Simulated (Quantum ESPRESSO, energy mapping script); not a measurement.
# Spin model of NaFeO2 from collinear orders

How strongly do the moments of NaFeO2 couple under PBE+U (4.5 eV), QE, GBRV? The plan is to run several orders and fit a Heisenberg model.

Calculated with Quantum ESPRESSO 7.5; PBE with U = 4.5 eV on Fe d, ortho-atomic projectors; plane waves, U on orthogonalised atomic orbitals unless named otherwise, collinear spin, no spin–orbit coupling.

The database entry behind the starting cell differs from later determinations by our own check (an axis about 1.0 % short against later determinations), so it need not match the best structure at ambient conditions.

## 1. The structure

The structure is trigonal, space group R-3m (No. 166). The conventional cell has a = 3.019 Å, b = 3.019 Å, c = 15.934 Å, α = 90.00°, β = 90.00°, γ = 120.00°. Nearest to Na lie 6 O at 2.49 Å. Nearest to Fe lie 6 O at 1.95 Å. Nearest to O lie 3 Fe at 1.95 Å and 3 Na at 2.49 Å. Farther neighbours and most contacts between anions are not listed.

As a file:

```cif
data_structure
_symmetry_space_group_name_H-M 'P 1'
_symmetry_Int_Tables_number 1
_cell_length_a 5.5900
_cell_length_b 5.5900
_cell_length_c 5.5900
_cell_angle_alpha 31.330
_cell_angle_beta 31.330
_cell_angle_gamma 31.330
_cell_volume 41.92
loop_
_atom_site_label
_atom_site_type_symbol
_atom_site_fract_x
_atom_site_fract_y
_atom_site_fract_z
_atom_site_occupancy
Na1 Na 0.00000 0.00000 0.00000 1
Fe2 Fe 0.50000 0.50000 0.50000 1
O3 O 0.77800 0.77800 0.77800 1
O4 O 0.22200 0.22200 0.22200 1
```

A Hubbard U penalises fractional filling of the shell. It raises the cost of virtual hops to the neighbours, so couplings that rest on such hops usually weaken. These runs use Quantum ESPRESSO.

## 2. Order 1: parallel, cell A of 8 atoms

The parallel order is the zero of energy for this cell and mesh.

The potential files are GBRV's for PBE; pw.x takes the functional from them. The tables below number the atoms in the order of the source structure, while pw.in lists the atoms with a U first.

File pw.in:

```
&control
  calculation = 'scf'
  prefix = 'pw'
  outdir = './tmp/'
  pseudo_dir = './pseudo/'
  verbosity = 'low'
/
&system
  ibrav = 0
  nat = 8
  ntyp = 3
  ecutwfc = 45
  ecutrho = 360
  nbnd = 55
  occupations = 'smearing'
  smearing = 'fd'
  degauss = 0.00367493
  nspin = 2
  starting_magnetization(1) = 0.2500
/
&electrons
  conv_thr = 2.0e-08
  electron_maxstep = 120
  mixing_beta = 0.3
  mixing_mode = 'plain'
/
ATOMIC_SPECIES
  Fe 55.8450 Fe.upf
  Na 22.9898 Na.upf
  O 15.9990 O.upf
CELL_PARAMETERS angstrom
  -1.50936887 2.61430357 0.00000000
  -4.52810662 -2.61430357 0.00000000
  1.50936887 0.87143452 5.31135646
ATOMIC_POSITIONS crystal
  Fe 0.50000000 0.00000000 0.50000000
  Fe 0.00000000 0.50000000 0.50000000
  Na 0.50000000 0.50000000 0.00000000
  Na 0.00000000 0.00000000 0.00000000
  O 0.50000000 0.27800000 0.33400000
  O 0.00000000 0.77800000 0.33400000
  O 0.50000000 0.72200000 0.66600000
  O 0.00000000 0.22200000 0.66600000
K_POINTS automatic
  7 4 4 0 0 0
HUBBARD {ortho-atomic}
U Fe-3d 4.5
```

Command:

```console
$ OMP_NUM_THREADS=1 mpirun -n 4 pw.x -nk 4 -in pw.in > pw.out
```

What it wrote:

```text
Program PWSCF v.7.5 starts
[...]
unit-cell volume          =     565.7355 (a.u.)^3
     number of atoms/cell      =            8
[...]
number of electrons       =        74.00
     number of Kohn-Sham states=           55
     kinetic-energy cutoff     =      45.0000  Ry
     charge density cutoff     =     360.0000  Ry
     scf convergence threshold =      2.0E-08
[...]
Exchange-correlation= SLA  PW   PBE  PBE
[...]
Hubbard projectors: ortho-atomic
     Hubbard parameters of DFT+U (Dudarev formulation) in eV:
[...]
atomic species   magnetization
[...]
4 Sym. Ops., with inversion, found
[...]
number of k points=    40  Fermi-Dirac smearing, width (Ry)=  0.0037
[...]
Number of occupied Hubbard levels =   10.0000
     Atomic wfc used for Hubbard projectors are orthogonalized
[...]
iteration #  1     ecut=    45.00 Ry     beta= 0.30
[...]
Number of occupied Hubbard levels =   10.6650
     total energy              =    -820.11520069 Ry
     estimated scf accuracy    <       2.19571283 Ry
     total magnetization       =    10.00 Bohr mag/cell
     absolute magnetization    =    10.00 Bohr mag/cell
     iteration #  2     ecut=    45.00 Ry     beta= 0.30
[...]
total energy              =    -820.42952380 Ry
     estimated scf accuracy    <       0.24589247 Ry
     total magnetization       =    10.00 Bohr mag/cell
     absolute magnetization    =    10.00 Bohr mag/cell
     iteration #  3     ecut=    45.00 Ry     beta= 0.30
[...]
total energy              =    -820.44842474 Ry
     estimated scf accuracy    <       0.06665279 Ry
     total magnetization       =    10.00 Bohr mag/cell
     absolute magnetization    =    10.00 Bohr mag/cell
     iteration #  4     ecut=    45.00 Ry     beta= 0.30
[...]
total energy              =    -820.45787909 Ry
     estimated scf accuracy    <       0.01737473 Ry
     total magnetization       =    10.00 Bohr mag/cell
     absolute magnetization    =    10.00 Bohr mag/cell
     iteration #  5     ecut=    45.00 Ry     beta= 0.30
[...]
total energy              =    -820.45973751 Ry
     estimated scf accuracy    <       0.00161944 Ry
     total magnetization       =    10.00 Bohr mag/cell
     absolute magnetization    =    10.00 Bohr mag/cell
     iteration #  6     ecut=    45.00 Ry     beta= 0.30
[...]
total energy              =    -820.46001190 Ry
     estimated scf accuracy    <       0.00044344 Ry
     total magnetization       =    10.00 Bohr mag/cell
     absolute magnetization    =    10.00 Bohr mag/cell
     iteration #  7     ecut=    45.00 Ry     beta= 0.30
[...]
total energy              =    -820.46012171 Ry
     estimated scf accuracy    <       0.00004488 Ry
     total magnetization       =    10.00 Bohr mag/cell
     absolute magnetization    =    10.00 Bohr mag/cell
     iteration #  8     ecut=    45.00 Ry     beta= 0.30
[...]
total energy              =    -820.46014302 Ry
     estimated scf accuracy    <       0.00000497 Ry
     total magnetization       =    10.00 Bohr mag/cell
     absolute magnetization    =    10.00 Bohr mag/cell
     iteration #  9     ecut=    45.00 Ry     beta= 0.30
[...]
total energy              =    -820.46014548 Ry
     estimated scf accuracy    <       0.00000108 Ry
     total magnetization       =    10.00 Bohr mag/cell
     absolute magnetization    =    10.00 Bohr mag/cell
     iteration # 10     ecut=    45.00 Ry     beta= 0.30
[...]
total energy              =    -820.46014620 Ry
     estimated scf accuracy    <       0.00000006 Ry
     total magnetization       =    10.00 Bohr mag/cell
     absolute magnetization    =    10.00 Bohr mag/cell
     iteration # 11     ecut=    45.00 Ry     beta= 0.30
[...]
Magnetic moment per site  (integrated on atomic sphere of radius R)
     atom   1 (R=0.267)  charge= 12.9231  magn=  3.9387
     atom   2 (R=0.267)  charge= 12.9231  magn=  3.9387
     atom   3 (R=0.340)  charge=  8.0511  magn=  0.0088
     atom   4 (R=0.340)  charge=  8.0511  magn=  0.0088
     atom   5 (R=0.267)  charge=  5.4674  magn=  0.2923
     atom   6 (R=0.267)  charge=  5.4674  magn=  0.2923
     atom   7 (R=0.267)  charge=  5.4674  magn=  0.2923
     atom   8 (R=0.267)  charge=  5.4674  magn=  0.2923
     End of self-consistent calculation
     =================== HUBBARD OCCUPATIONS ===================
     ------------------------ ATOM    1 ------------------------
     Tr[ns(  1)] (up, down, total) =   4.97825  0.72672  5.70497
     Atomic magnetic moment for atom   1 =   4.25152
     SPIN  1
     eigenvalues:
       0.994  0.995  0.995  0.997  0.997
     eigenvectors (columns):
      -1.000 -0.000 -0.000 -0.000 -0.000
       0.000 -0.411 -0.237  0.763  0.438
       0.000 -0.238  0.411  0.438 -0.763
[...]
-0.000 -0.000  0.176 -0.096 -0.000
      -0.000 -0.000 -0.096  0.152 -0.000
      -0.000 -0.096 -0.000 -0.000  0.152
     Number of occupied Hubbard levels =   11.4099
 ------ SPIN UP ------------
          k = 0.0000 0.0000 0.0000 (  2881 PWs)   bands (ev):
   -81.7720 -81.7678 -47.8555 -47.8489 -47.7081 -47.6714 -47.6601 -47.6599
   -41.7273 -41.7058 -13.8135 -13.6509 -13.6340 -13.5872 -13.5872 -13.5824
    -9.9328  -8.4908  -8.3217  -7.6467   0.9759   1.1347   1.1347   1.3494
     1.7426   2.6134   2.8502   2.8503   3.2591   3.6344   4.3150   5.1448
     5.9713   6.2667   7.1748   7.5144   7.7416   7.7416   8.9735   9.7454
     9.7504   9.7504  12.2915  15.7940  16.7487  17.4812  18.7525  19.3138
    21.0498  23.1676  23.4033  25.0331  25.0701  25.0701  25.6929
          k = 0.0000 0.0000 0.1421 (  2860 PWs)   bands (ev):
   -81.7720 -81.7678 -47.8555 -47.8489 -47.7080 -47.6714 -47.6601 -47.6599
   -41.7273 -41.7058 -13.8142 -13.6605 -13.6341 -13.5872 -13.5872 -13.5822
    -9.8751  -8.4781  -8.3369  -7.7139   1.0046   1.1365   1.1365   1.4466
     1.7435   2.6010   2.8509   2.8511   3.2592   3.6246   4.3554   5.2027
[...]
20.7969  23.0487  23.5635  24.9807  24.9807  25.3715  25.8863
          k =-0.0000 0.0000-0.2842 (  2858 PWs)   bands (ev):
[...]
20.4774  23.1041  24.3539  24.9102  24.9103  25.5921  26.1093
          k =-0.1250-0.0722 0.0474 (  2866 PWs)   bands (ev):
[...]
20.9929  22.3686  23.6868  24.1328  24.2571  25.4465  25.8598
          k =-0.1250-0.0722 0.1895 (  2893 PWs)   bands (ev):
[...]
20.7993  22.7339  23.6462  24.2030  24.3432  25.3686  26.8252
          k =-0.1250-0.0722-0.2368 (  2875 PWs)   bands (ev):
[...]
20.5862  23.0652  23.4641  23.9104  24.7496  25.4620  26.1671
          k =-0.1250-0.0722-0.0947 (  2869 PWs)   bands (ev):
[...]
20.7929  22.5667  23.5461  23.5517  24.4299  25.5724  25.9926
          k = 0.2500 0.1443-0.0947 (  2878 PWs)   bands (ev):
[...]
21.5791  21.5791  22.4547  22.4547  25.6014  25.6015  26.0028
          k = 0.2500 0.1443 0.0474 (  2876 PWs)   bands (ev):
[...]
21.2577  21.4763  22.4975  23.1446  24.8851  25.4949  26.1273
          k = 0.2500 0.1443-0.3789 (  2880 PWs)   bands (ev):
[...]
21.3101  21.3101  23.5159  23.5159  24.0719  24.0719  26.4354
          k =-0.0714 0.1237 0.0000 (  2874 PWs)   bands (ev):
[...]
k =-0.0714 0.1237 0.1421 (  2870 PWs)   bands (ev):
[...]
[... cut ...]
[...]
k = 0.1786 0.2681-0.0947 (  2880 PWs)   bands (ev):
[...]
k = 0.1786 0.2681 0.0474 (  2877 PWs)   bands (ev):
[...]
k = 0.1786 0.2681-0.3789 (  2872 PWs)   bands (ev):
[...]
k =-0.1429 0.2474 0.0000 (  2894 PWs)   bands (ev):
[...]
k =-0.1429 0.2474 0.1421 (  2901 PWs)   bands (ev):
[...]
k =-0.1429 0.2474-0.2842 (  2894 PWs)   bands (ev):
[...]
k =-0.2679 0.1753 0.0474 (  2886 PWs)   bands (ev):
[...]
k =-0.2679 0.1753 0.1895 (  2878 PWs)   bands (ev):
[...]
k =-0.2679 0.1753-0.2368 (  2896 PWs)   bands (ev):
[...]
k =-0.2679 0.1753-0.0947 (  2897 PWs)   bands (ev):
[...]
k = 0.1071 0.3918-0.0947 (  2878 PWs)   bands (ev):
[...]
k = 0.1071 0.3918 0.0474 (  2884 PWs)   bands (ev):
[...]
k = 0.1071 0.3918-0.3789 (  2874 PWs)   bands (ev):
[...]
k =-0.2143 0.3712 0.0000 (  2888 PWs)   bands (ev):
[...]
k =-0.2143 0.3712 0.1421 (  2895 PWs)   bands (ev):
[...]
k =-0.2143 0.3712-0.2842 (  2892 PWs)   bands (ev):
[...]
k =-0.3393 0.2990 0.0474 (  2895 PWs)   bands (ev):
[...]
k =-0.3393 0.2990 0.1895 (  2886 PWs)   bands (ev):
[...]
k =-0.3393 0.2990-0.2368 (  2886 PWs)   bands (ev):
[...]
21.6223  21.8964  23.2477  23.2572  24.2659  24.3482  25.6569
          k =-0.3393 0.2990-0.0947 (  2894 PWs)   bands (ev):
[...]
21.6328  21.9601  23.3272  23.4396  24.1592  24.5400  25.4449
          k = 0.0357 0.5155-0.0947 (  2890 PWs)   bands (ev):
[...]
21.6990  21.6990  23.9739  23.9739  24.8654  24.8654  25.9686
          k = 0.0357 0.5155 0.0474 (  2881 PWs)   bands (ev):
[...]
21.5741  21.6074  23.8982  23.9199  24.1331  24.4265  25.9982
          k = 0.0357 0.5155-0.3789 (  2900 PWs)   bands (ev):
[...]
-41.6997 -41.6997 -13.7972 -13.7972 -13.6278 -13.6278 -13.5765 -13.5765
    -7.8775  -7.8775  -7.5372  -7.5372   3.5358   3.5358   4.8264   4.8264
     6.0541   6.0542   6.5617   6.5617   6.9363   6.9363   7.7782   7.7782
    11.4108  11.4108  12.1388  12.1389  12.1829  12.1829  13.2597  13.2597
    13.7994  13.7994  15.9555  15.9555  18.1895  18.1895  20.4915  20.4915
    21.5004  21.5004  23.7001  23.7001  24.4809  24.4809  25.8595
     the Fermi energy is    10.5828 ev
!    total energy              =    -820.46014667 Ry
     estimated scf accuracy    <       0.00000002 Ry
     smearing contrib. (-TS)   =      -0.00000000 Ry
     internal energy E=F+TS    =    -820.46014666 Ry
     The total energy is F=E-TS. E is the sum of the following terms:
     one-electron contribution =    -525.35985327 Ry
     hartree contribution      =     296.79095099 Ry
     xc contribution           =    -117.18498649 Ry
     ewald contribution        =    -474.90424148 Ry
     Hubbard energy            =       0.19798359 Ry
     total magnetization       =    10.00 Bohr mag/cell
     absolute magnetization    =    10.00 Bohr mag/cell
     convergence has been achieved in  11 iterations
=------------------------------------------------------------------------------=
   JOB DONE.
=------------------------------------------------------------------------------=
```

Run time: 73 s. Hardware: 4 MPI ranks of Arm Neoverse V1, shared host; peak memory 0.71 GiB; 4.9 min of CPU time.

Spin moment in the sphere by atom:

| atom | spin moment in the sphere (μB) |
| --- | --- |
| Na1 | 0.01 |
| Na2 | 0.01 |
| Fe3 | 3.94 |
| Fe4 | 3.94 |
| O5 | 0.29 |
| O6 | 0.29 |
| O7 | 0.29 |
| O8 | 0.29 |

The run ends ferromagnetic.

## 3. Compensated +− start in cell A (8 atoms)

This order reverses 4 of the 6 neighbours at 3.02 Å and 4 of the 6 neighbours at 5.59 Å, counted for an average magnetic atom.

pw.in: that of step 2 with these lines changed.

```diff
@@ -10,6 +10,6 @@
   nat = 8
-  ntyp = 3
+  ntyp = 4
   ecutwfc = 45
   ecutrho = 360
-  nbnd = 55
+  nbnd = 50
   occupations = 'smearing'
@@ -19,2 +19,3 @@
   starting_magnetization(1) = 0.2500
+  starting_magnetization(2) = -0.2500
 /
@@ -27,3 +28,4 @@
 ATOMIC_SPECIES
-  Fe 55.8450 Fe.upf
+  Fe1 55.8450 Fe.upf
+  Fe2 55.8450 Fe.upf
   Na 22.9898 Na.upf
@@ -35,4 +37,4 @@
 ATOMIC_POSITIONS crystal
-  Fe 0.50000000 0.00000000 0.50000000
-  Fe 0.00000000 0.50000000 0.50000000
+  Fe1 0.50000000 0.00000000 0.50000000
+  Fe2 0.00000000 0.50000000 0.50000000
   Na 0.50000000 0.50000000 0.00000000
@@ -46,2 +48,3 @@
 HUBBARD {ortho-atomic}
-U Fe-3d 4.5
+U Fe1-3d 4.5
+U Fe2-3d 4.5
```

What it wrote:

```text
[banner, memory and clock lines left out]
Program PWSCF v.7.5 starts
[...]
unit-cell volume          =     565.7355 (a.u.)^3
     number of atoms/cell      =            8
[...]
number of electrons       =        74.00
     number of Kohn-Sham states=           50
     kinetic-energy cutoff     =      45.0000  Ry
     charge density cutoff     =     360.0000  Ry
     scf convergence threshold =      2.0E-08
[...]
Exchange-correlation= SLA  PW   PBE  PBE
[...]
Hubbard projectors: ortho-atomic
     Hubbard parameters of DFT+U (Dudarev formulation) in eV:
[...]
atomic species   magnetization
[...]
4 Sym. Ops., with inversion, found
[...]
number of k points=    40  Fermi-Dirac smearing, width (Ry)=  0.0037
[...]
Number of occupied Hubbard levels =   10.0000
     Atomic wfc used for Hubbard projectors are orthogonalized
[...]
iteration #  1     ecut=    45.00 Ry     beta= 0.30
[...]
Number of occupied Hubbard levels =   10.7010
     total energy              =    -820.12518604 Ry
     estimated scf accuracy    <       2.17531983 Ry
     total magnetization       =    -0.00 Bohr mag/cell
     absolute magnetization    =     9.38 Bohr mag/cell
     iteration #  2     ecut=    45.00 Ry     beta= 0.30
[...]
total energy              =    -820.43800350 Ry
     estimated scf accuracy    <       0.28006318 Ry
     total magnetization       =    -0.00 Bohr mag/cell
     absolute magnetization    =     8.58 Bohr mag/cell
     iteration #  3     ecut=    45.00 Ry     beta= 0.30
[...]
total energy              =    -820.46183575 Ry
     estimated scf accuracy    <       0.07037647 Ry
     total magnetization       =     0.00 Bohr mag/cell
     absolute magnetization    =     8.93 Bohr mag/cell
[...]
total energy              =    -820.47352043 Ry
[...]
iteration # 11     ecut=    45.00 Ry     beta= 0.30
[...]
total energy              =    -820.47352082 Ry
     estimated scf accuracy    <       0.00000009 Ry
     total magnetization       =    -0.00 Bohr mag/cell
     absolute magnetization    =     8.98 Bohr mag/cell
     iteration # 12     ecut=    45.00 Ry     beta= 0.30
[...]
Magnetic moment per site  (integrated on atomic sphere of radius R)
     atom   1 (R=0.267)  charge= 12.9317  magn=  3.8879
     atom   2 (R=0.267)  charge= 12.9317  magn= -3.8879
     atom   3 (R=0.340)  charge=  8.0508  magn=  0.0097
[...]
-9.6812  -8.0946  -8.0919  -7.4104   1.5260   1.6739   2.0187   2.2874
[...]
21.2424  23.5467
          k = 0.0000 0.0000 0.1421 (  2860 PWs)   bands (ev):
[...]
21.1658  23.4890
          k =-0.0000 0.0000-0.2842 (  2858 PWs)   bands (ev):
[...]
21.0930  23.5058
          k =-0.1250-0.0722 0.0474 (  2866 PWs)   bands (ev):
[...]
k =-0.1250-0.0722 0.1895 (  2893 PWs)   bands (ev):
[...]
k =-0.1250-0.0722-0.2368 (  2875 PWs)   bands (ev):
[...]
k =-0.1250-0.0722-0.0947 (  2869 PWs)   bands (ev):
[...]
k = 0.2500 0.1443-0.0947 (  2878 PWs)   bands (ev):
[...]
k = 0.2500 0.1443 0.0474 (  2876 PWs)   bands (ev):
[...]
k = 0.2500 0.1443-0.3789 (  2880 PWs)   bands (ev):
[...]
k =-0.0714 0.1237 0.0000 (  2874 PWs)   bands (ev):
[...]
[... cut ...]
[...]
k =-0.1964 0.0515-0.2368 (  2888 PWs)   bands (ev):
[...]
k =-0.1964 0.0515-0.0947 (  2870 PWs)   bands (ev):
[...]
k = 0.1786 0.2681-0.0947 (  2880 PWs)   bands (ev):
[...]
k = 0.1786 0.2681 0.0474 (  2877 PWs)   bands (ev):
[...]
k =-0.1429 0.2474 0.0000 (  2894 PWs)   bands (ev):
[...]
k =-0.1429 0.2474 0.1421 (  2901 PWs)   bands (ev):
[...]
k = 0.1071 0.3918 0.0474 (  2884 PWs)   bands (ev):
[...]
k =-0.3393 0.2990 0.0474 (  2895 PWs)   bands (ev):
[...]
k =-0.3393 0.2990 0.1895 (  2886 PWs)   bands (ev):
[...]
k =-0.3393 0.2990-0.2368 (  2886 PWs)   bands (ev):
[...]
k =-0.3393 0.2990-0.0947 (  2894 PWs)   bands (ev):
[...]
k = 0.0357 0.5155-0.0947 (  2890 PWs)   bands (ev):
[...]
k = 0.0357 0.5155 0.0474 (  2881 PWs)   bands (ev):
[...]
21.0878  21.3216
          k = 0.0357 0.5155-0.3789 (  2900 PWs)   bands (ev):
[...]
7.1186   7.4272   7.5409   8.7040   9.4115  11.7320  12.0823  12.3249
    13.2487  13.5863  15.7364  15.8016  17.8541  18.0887  19.6561  20.1803
    21.2201  21.2812
     the Fermi energy is    10.6547 ev
!    total energy              =    -820.47352105 Ry
     estimated scf accuracy    <       0.00000002 Ry
     smearing contrib. (-TS)   =      -0.00000000 Ry
     internal energy E=F+TS    =    -820.47352105 Ry
     The total energy is F=E-TS. E is the sum of the following terms:
     one-electron contribution =    -525.53971805 Ry
     hartree contribution      =     296.90215857 Ry
     xc contribution           =    -117.14339175 Ry
     ewald contribution        =    -474.90424148 Ry
     Hubbard energy            =       0.21167165 Ry
     total magnetization       =    -0.00 Bohr mag/cell
     absolute magnetization    =     8.98 Bohr mag/cell
     convergence has been achieved in  12 iterations
```

Run time: 72 s. Hardware: 4 MPI ranks; peak memory 0.87 GiB; 4.8 min of CPU time.

Spin moment in the sphere by atom:

| atom | spin moment in the sphere (μB) |
| --- | --- |
| Na1 | 0.01 |
| Na2 | -0.01 |
| Fe3 | 3.89 |
| Fe4 | -3.89 |
| O5 | -0.08 |
| O6 | 0.08 |
| O7 | -0.08 |
| O8 | 0.08 |

The run ends antiferromagnetic, 90.98 meV a magnetic atom below the parallel order of its cell.

## 4. Order 3: parallel, cell B of 8 atoms

The parallel order again, as the reference for this cell.

This run holds the same structure in another cell (α 108.2 → 99.0°, β 90.0 → 105.7°).

File pw.in:

```
&control
  calculation = 'scf'
  prefix = 'pw'
  outdir = './tmp/'
  pseudo_dir = './pseudo/'
  verbosity = 'low'
/
&system
  ibrav = 0
  nat = 8
  ntyp = 3
  ecutwfc = 45
  ecutrho = 360
  nbnd = 55
  occupations = 'smearing'
  smearing = 'fd'
  degauss = 0.00367493
  nspin = 2
  starting_magnetization(1) = 0.2500
/
&electrons
  conv_thr = 2.0e-08
  electron_maxstep = 120
  mixing_beta = 0.3
  mixing_mode = 'plain'
/
ATOMIC_SPECIES
  Fe 55.8450 Fe.upf
  Na 22.9898 Na.upf
  O 15.9990 O.upf
CELL_PARAMETERS angstrom
  -3.01873774 0.00000000 0.00000000
  0.00000000 5.22860715 0.00000000
  1.50936887 -0.87143452 -5.31135646
ATOMIC_POSITIONS crystal
  Fe 0.25000000 0.75000000 0.50000000
  Fe 0.75000000 0.25000000 0.50000000
  Na 0.00000000 0.00000000 0.00000000
  Na 0.50000000 0.50000000 0.00000000
  O 0.83300000 0.61100000 0.66600000
  O 0.33300000 0.11100000 0.66600000
  O 0.66700000 0.88900000 0.33400000
  O 0.16700000 0.38900000 0.33400000
K_POINTS automatic
  7 4 7 0 0 0
HUBBARD {ortho-atomic}
U Fe-3d 4.5
```

What it wrote:

```text
[banner, memory and clock lines left out]
Program PWSCF v.7.5 starts
[...]
unit-cell volume          =     565.7355 (a.u.)^3
     number of atoms/cell      =            8
[...]
number of electrons       =        74.00
     number of Kohn-Sham states=           55
     kinetic-energy cutoff     =      45.0000  Ry
     charge density cutoff     =     360.0000  Ry
[...]
The total energy is F=E-TS. E is the sum of the following terms:
     one-electron contribution =    -525.35919749 Ry
     hartree contribution      =     296.79017891 Ry
     xc contribution           =    -117.18486883 Ry
     ewald contribution        =    -474.90424145 Ry
     Hubbard energy            =       0.19798368 Ry
     total magnetization       =    10.00 Bohr mag/cell
     absolute magnetization    =    10.00 Bohr mag/cell
     convergence has been achieved in  11 iterations
[key lines of the parts left out:]
!    total energy              =    -820.46014518 Ry
the Fermi energy is    10.5830 ev
```

Elapsed: 1.8 min, on 4 MPI ranks; peak memory 0.94 GiB.

The run ends ferromagnetic. For each magnetic atom its energy differs from the parallel run of the first cell by 0.01 meV, an error that one common reference would have brought in.

[end of part 1 of 2]

[Logs and program files are shortened in this print: banners, set-up blocks, solver, clock and traceback lines can be left out without a mark of their own.]

[Logs are printed without paths, hosts, clocks, repeated set-up lines and the standing remarks that a program may print on its own settings, such as how far it seeks lower states.]

[Hosts, paths, dates, database ids (printed as entryN), source tags and the programs' standing remarks are cut or masked in the printed files.]

[Where a cell is said to come from a database of computed structures, the database is the Materials Project.]
